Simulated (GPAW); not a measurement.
## A GW run on KCl (Sylvite) in GPAW, with inputs changed

What do changed inputs do to GW on KCl (Sylvite)?

Method: PBE and many-body steps on it, plane waves, in GPAW 26.7.0.

### 1. The starting structure

It takes space group Fm-3m (No. 225, cubic). Conventional cell: a = 6.293 Å, b = 6.293 Å, c = 6.293 Å, α = 90.00°, β = 90.00°, γ = 90.00°. K has 6 Cl at 3.15 Å nearest. Nearest to Cl lie 6 K at 3.15 Å. Farther neighbours and most contacts between anions are not listed.

Structure file:

```xyz
2
Lattice="0.0000 3.1465 3.1465 3.1465 0.0000 3.1465 3.1465 3.1465 0.0000" Properties=species:S:1:pos:R:3 pbc="T T T"
K     0.0000    0.0000    0.0000
Cl    3.1465    3.1465    3.1465
```

The cell and positions come from the Crystallography Open Database and are kept as given unless a step says otherwise.

### 2. Base

This step: GPAW 26.7.0; G0W0 on PBE, plane waves, PAW.

Now the one-shot GW correction: screening in the RPA, then the self-energy of the levels asked for.

run.py reads:

```python
import json
import numpy as np
from gpaw.mpi import world
from gpaw.response.g0w0 import G0W0

gw = G0W0('full.gpw',
    filename='gw',
    kpts=[0],
    bands=(6, 10),
    ecut=150,
    nbands=259,
    integrate_gamma='WS',
    mpa={'npoles': 4, 'wrange': [0, 40], 'varpi': 20.0, 'eta0': 0.01, 'eta_rest': 1.0, 'alpha': 1})
gw.calculate()
res = {mode: {k: v for k, v in r.items() if k != 'sigma_eskwn'}
       for mode, r in gw.all_results.items()}

if world.rank == 0:
    with open('result.json', 'w') as f:
        json.dump(res, f, default=lambda x: x.tolist())
```

Launch:

```
$ mpirun -n 4 gpaw python run.py
```

Numbers of over 12 decimals in the logs are rounded to 6 here.

The log of the run:

```text
Using integrator: PointIntegrator
FrequencyGridDescriptor(from 0.000+0.010j to 40.000+20.000j eV, 8 points)
Nonperiodic BCs:  [False False False]
Using integrator: PointIntegrator
FrequencyGridDescriptor(from 0.000+0.010j to 40.000+20.000j eV, 8 points)
Nonperiodic BCs:  [False False False]
  ___  _ _ _
 |   || | | |
 | | || | | |
 |__ ||_____|
 |___|

BZ k-points: Symmetries present (total): 48

  [... matrices ...]
64 k-points: 4 x 4 x 4 Monkhorst-Pack grid + [1/8,1/8,1/8]
8 k-points in the irreducible part of the Brillouin zone
       k-points in crystal coordinates                weights
   0:     0.00000000    0.00000000    0.00000000          1/64
   1:     0.25000000    0.25000000    0.00000000          6/64
   2:     0.25000000    0.25000000    0.25000000          8/64
   3:     0.50000000    0.25000000   -0.25000000          6/64
   4:     0.50000000    0.25000000    0.25000000         12/64
   5:     0.50000000    0.50000000    0.00000000          3/64
   6:     0.50000000    0.50000000    0.25000000         24/64
   7:     0.50000000    0.50000000    0.50000000          4/64

Distributing spins, k-points and bands (1 x 1 x 4) over 4 processes
Number of blocks: 1

Quasi particle states:
k-points (IBZ indices): [0]
Band range: (6, 10)
  [... matrices ...]
Computational parameters:
Plane wave cut-off: 150 eV
Number of bands: 259
Coulomb cutoff: None
Broadening: 0.1 eV

fxc modes: GW
Kernel: RPA
Using multipole approximation:
  Number of poles: 4
  Energy range: Re(E[-1]) = 1.470 Hartree
  Imaginary range: Im(E[-1]) = 0.735 Hartree
  Imaginary shift: Im(E[1]) = 0.037 Hartree
  Imaginary Origin shift: Im(E[0])= 0.000 Hartree
Summing all q:

Calculating screened Coulomb potential
No Coulomb truncation
FrequencyGridDescriptor(from 0.000+0.010j to 40.000+20.000j eV, 8 points)
Removing empty qpoint cache files...

Calculating chi0 body with:
    Ground state adapter containing:
    Number of spins: 1
    Number of kpoints: 64
    Number of irreducible kpoints: 8
    Number of completely occupied states: 8
    Number of partially occupied states: 8
    Occupied states memory: 1.6875 M / cpu

    Linear response parametrization:
    q_c: [0.0, 0.0, 0.0]
    Number of frequency points: 8
    Planewave cutoff: 150.0
    Number of bands: 259
    Number of planewaves: 259
    Broadening (eta): 1e-06
    comm.size: 4
    kncomm.size: 4
    blockcomm.size: 1

    Memory estimate of potentially large arrays:
        chi0_wGG: 8.188599 M / cpu
Integrating chi0 body.

Symmetries of q_c:
    Direct symmetries (Uq -> q): 48
    Indirect symmetries (TUq -> q): 0
In total 48 allowed symmetries.

  [... matrices ...]
8 groups of equivalent kpoints. 87.5% reduction.

Integral kind: response function
Integrating chi0 head and wings.

Symmetries of q_c:
    Direct symmetries (Uq -> q): 48
    Indirect symmetries (TUq -> q): 0
In total 48 allowed symmetries.

  [... matrices ...]
8 groups of equivalent kpoints. 87.5% reduction.

Integral kind: response function wings

Calculating chi0 body with:
    Ground state adapter containing:
    Number of spins: 1
    Number of kpoints: 64
    Number of irreducible kpoints: 8
    Number of completely occupied states: 8
    Number of partially occupied states: 8
    Occupied states memory: 1.6875 M / cpu

    Linear response parametrization:
[... the further q-points ...]

Results:
f:      Occupation numbers
eps:     KS-eigenvalues [eV]
vxc:     KS vxc [eV]
exx:     Exact exchange [eV]
sigma:   Self-energies [eV]
dsigma:  Self-energy derivatives
Z:       Renormalization factors
qp:      QP-energies [eV]

k-point 0 (0): (0.000, 0.000, 0.000)                GW
band       f     eps     vxc     exx   sigma  dsigma       Z      qp
                                                                   GW
   6   1.000  -0.329 -16.355 -20.768   1.834  -0.252   0.798  -2.388
   7   1.000  -0.329 -16.355 -20.768   1.834  -0.252   0.798  -2.388
   8   0.000   4.865  -7.907  -4.229  -2.887  -0.150   0.869   5.552
   9   0.000   8.030  -9.268  -4.312  -3.019  -0.162   0.860   9.697
```

It took 4.9 min on 4 MPI ranks of Intel Xeon Platinum 8259CL at 2.50GHz (Skylake/Cascade Lake), shared host; peak memory 1.5 GiB.

This step gave:

```
G0W0 gap on the points computed              : 7.940 eV
least direct G0W0 gap on the computed points : 7.940 eV
Z at the valence top                         : 0.7985
Z at the conduction bottom                   : 0.8693
starting gap on the mesh                     : 5.194 eV
k of the valence top                         : 0, 0, 0
k of the conduction bottom                   : 0, 0, 0
```

The gap on the mesh goes from 5.19 eV to 7.94 eV, a correction of +2.75 eV.

### 3. Number of poles

Edit run.py of step 2 so:

```diff
@@ -12,3 +12,3 @@
     integrate_gamma='WS',
-    mpa={'npoles': 4, 'wrange': [0, 40], 'varpi': 20.0, 'eta0': 0.01, 'eta_rest': 1.0, 'alpha': 1})
+    mpa={'npoles': 6, 'wrange': [0, 60], 'varpi': 20.0, 'eta0': 0.01, 'eta_rest': 1.0, 'alpha': 1})
 gw.calculate()
```

Launch:

```
$ mpirun -n 4 gpaw python run.py
```

The log of the run:

```text
Using integrator: PointIntegrator
FrequencyGridDescriptor(from 0.000+0.010j to 60.000+20.000j eV, 12 points)
Nonperiodic BCs:  [False False False]
Using integrator: PointIntegrator
FrequencyGridDescriptor(from 0.000+0.010j to 60.000+20.000j eV, 12 points)
Nonperiodic BCs:  [False False False]
  ___  _ _ _
 |   || | | |
 | | || | | |
 |__ ||_____|
 |___|

BZ k-points: Symmetries present (total): 48

  [... matrices ...]
64 k-points: 4 x 4 x 4 Monkhorst-Pack grid + [1/8,1/8,1/8]
8 k-points in the irreducible part of the Brillouin zone
       k-points in crystal coordinates                weights
   0:     0.00000000    0.00000000    0.00000000          1/64
   1:     0.25000000    0.25000000    0.00000000          6/64
   2:     0.25000000    0.25000000    0.25000000          8/64
[...]
6:     0.50000000    0.50000000    0.25000000         24/64
   7:     0.50000000    0.50000000    0.50000000          4/64

Distributing spins, k-points and bands (1 x 1 x 4) over 4 processes
Number of blocks: 1

Quasi particle states:
k-points (IBZ indices): [0]
Band range: (6, 10)
  [... matrices ...]
Computational parameters:
Plane wave cut-off: 150 eV
Number of bands: 259
Coulomb cutoff: None
Broadening: 0.1 eV

fxc modes: GW
Kernel: RPA
Using multipole approximation:
  Number of poles: 6
  Energy range: Re(E[-1]) = 2.205 Hartree
  Imaginary range: Im(E[-1]) = 0.735 Hartree
  Imaginary shift: Im(E[1]) = 0.037 Hartree
  Imaginary Origin shift: Im(E[0])= 0.000 Hartree
Summing all q:

Calculating screened Coulomb potential
No Coulomb truncation
FrequencyGridDescriptor(from 0.000+0.010j to 60.000+20.000j eV, 12 points)
Removing empty qpoint cache files...

Calculating chi0 body with:
    Ground state adapter containing:
    Number of spins: 1
    Number of kpoints: 64
    Number of irreducible kpoints: 8
    Number of completely occupied states: 8
    Number of partially occupied states: 8
    Occupied states memory: 1.6875 M / cpu

    Linear response parametrization:
    q_c: [0.0, 0.0, 0.0]
    Number of frequency points: 12
    Planewave cutoff: 150.0
    Number of bands: 259
    Number of planewaves: 259
    Broadening (eta): 1e-06
    comm.size: 4
    kncomm.size: 4
    blockcomm.size: 1

    Memory estimate of potentially large arrays:
        chi0_wGG: 12.282898 M / cpu
Integrating chi0 body.

Symmetries of q_c:
    Direct symmetries (Uq -> q): 48
    Indirect symmetries (TUq -> q): 0
In total 48 allowed symmetries.

  [... matrices ...]
8 groups of equivalent kpoints. 87.5% reduction.

Integral kind: response function
Integrating chi0 head and wings.

Symmetries of q_c:
    Direct symmetries (Uq -> q): 48
    Indirect symmetries (TUq -> q): 0
In total 48 allowed symmetries.

  [... matrices ...]
8 groups of equivalent kpoints. 87.5% reduction.

Integral kind: response function wings

Calculating chi0 body with:
    Ground state adapter containing:
    Number of spins: 1
    Number of kpoints: 64
    Number of irreducible kpoints: 8
    Number of completely occupied states: 8
    Number of partially occupied states: 8
    Occupied states memory: 1.6875 M / cpu

    Linear response parametrization:
[... the further q-points ...]

Results:
f:      Occupation numbers
eps:     KS-eigenvalues [eV]
vxc:     KS vxc [eV]
exx:     Exact exchange [eV]
sigma:   Self-energies [eV]
dsigma:  Self-energy derivatives
Z:       Renormalization factors
qp:      QP-energies [eV]

k-point 0 (0): (0.000, 0.000, 0.000)                GW
band       f     eps     vxc     exx   sigma  dsigma       Z      qp
                                                                   GW
   6   1.000  -0.329 -16.355 -20.768   1.737  -0.251   0.799  -2.468
   7   1.000  -0.329 -16.355 -20.768   1.737  -0.251   0.799  -2.467
   8   0.000   4.865  -7.907  -4.229  -2.907  -0.152   0.868   5.534
   9   0.000   8.030  -9.268  -4.312  -3.067  -0.164   0.859   9.653
```

It took 4.9 min on 4 MPI ranks; peak memory 2 GiB.

This step gave:

| Quantity | Value |
| --- | --- |
| G0W0 gap on the points computed | 8.001 eV |
| least direct G0W0 gap on the computed points | 8.001 eV |
| Z at the valence top | 0.7994 |
| Z at the conduction bottom | 0.8679 |
| starting gap on the mesh | 5.194 eV |
| k of the valence top | 0, 0, 0 |
| k of the conduction bottom | 0, 0, 0 |

Against G0W0 in GPAW (4×4×4 mesh, 259 bands, screening to 150 eV, multipole), the gap moves by +0.061 eV.

### 4. Side by side

Times are wall times on 4 MPI ranks of Intel Xeon Platinum 8259CL at 2.50GHz (Skylake/Cascade Lake), shared host, good to a factor of about two.

| run | mesh | bands | screening cutoff (eV) | DFT gap (eV) | gap on the mesh (eV) | direct (eV) | time |
| --- | --- | --- | --- | --- | --- | --- | --- |
| base | 4×4×4 | 259 | 150 | 5.194 | 7.940 | 7.940 | 4.9 min |
| number of poles | 4×4×4 | 259 | 150 | 5.194 | 8.001 | 8.001 | 4.9 min |

### 5. Outcome

- base: 7.940 eV
- number of poles: 8.001 eV
- known limits: not at the basis limit

In words: Number of poles: +0.061 eV against base. Bands and cutoff are finite, so the gap is not at the basis limit. The miss can reach some tenths of an eV and take either sign; the mesh is an error of its own. These stock PAW sets were not made for GW. In the G0W0 runs levels were corrected at 1 k point alone, so a gap called «on the mesh» is the least over those, and an edge elsewhere would be missed.

[Paths, hosts, dates, memory and timing lines, banners, echoed tables and standing remarks are left out of the program output.]

[Logs are printed without paths, hosts, clocks, repeated set-up lines and the standing remarks that a program may print on its own settings, such as how far it seeks lower states.]

[Runs of the session that timed out or met a known fault of the program may be left out.]

[Hosts, paths, dates, database ids (printed as entryN), source tags and the programs' standing remarks are cut or masked in the printed files.]
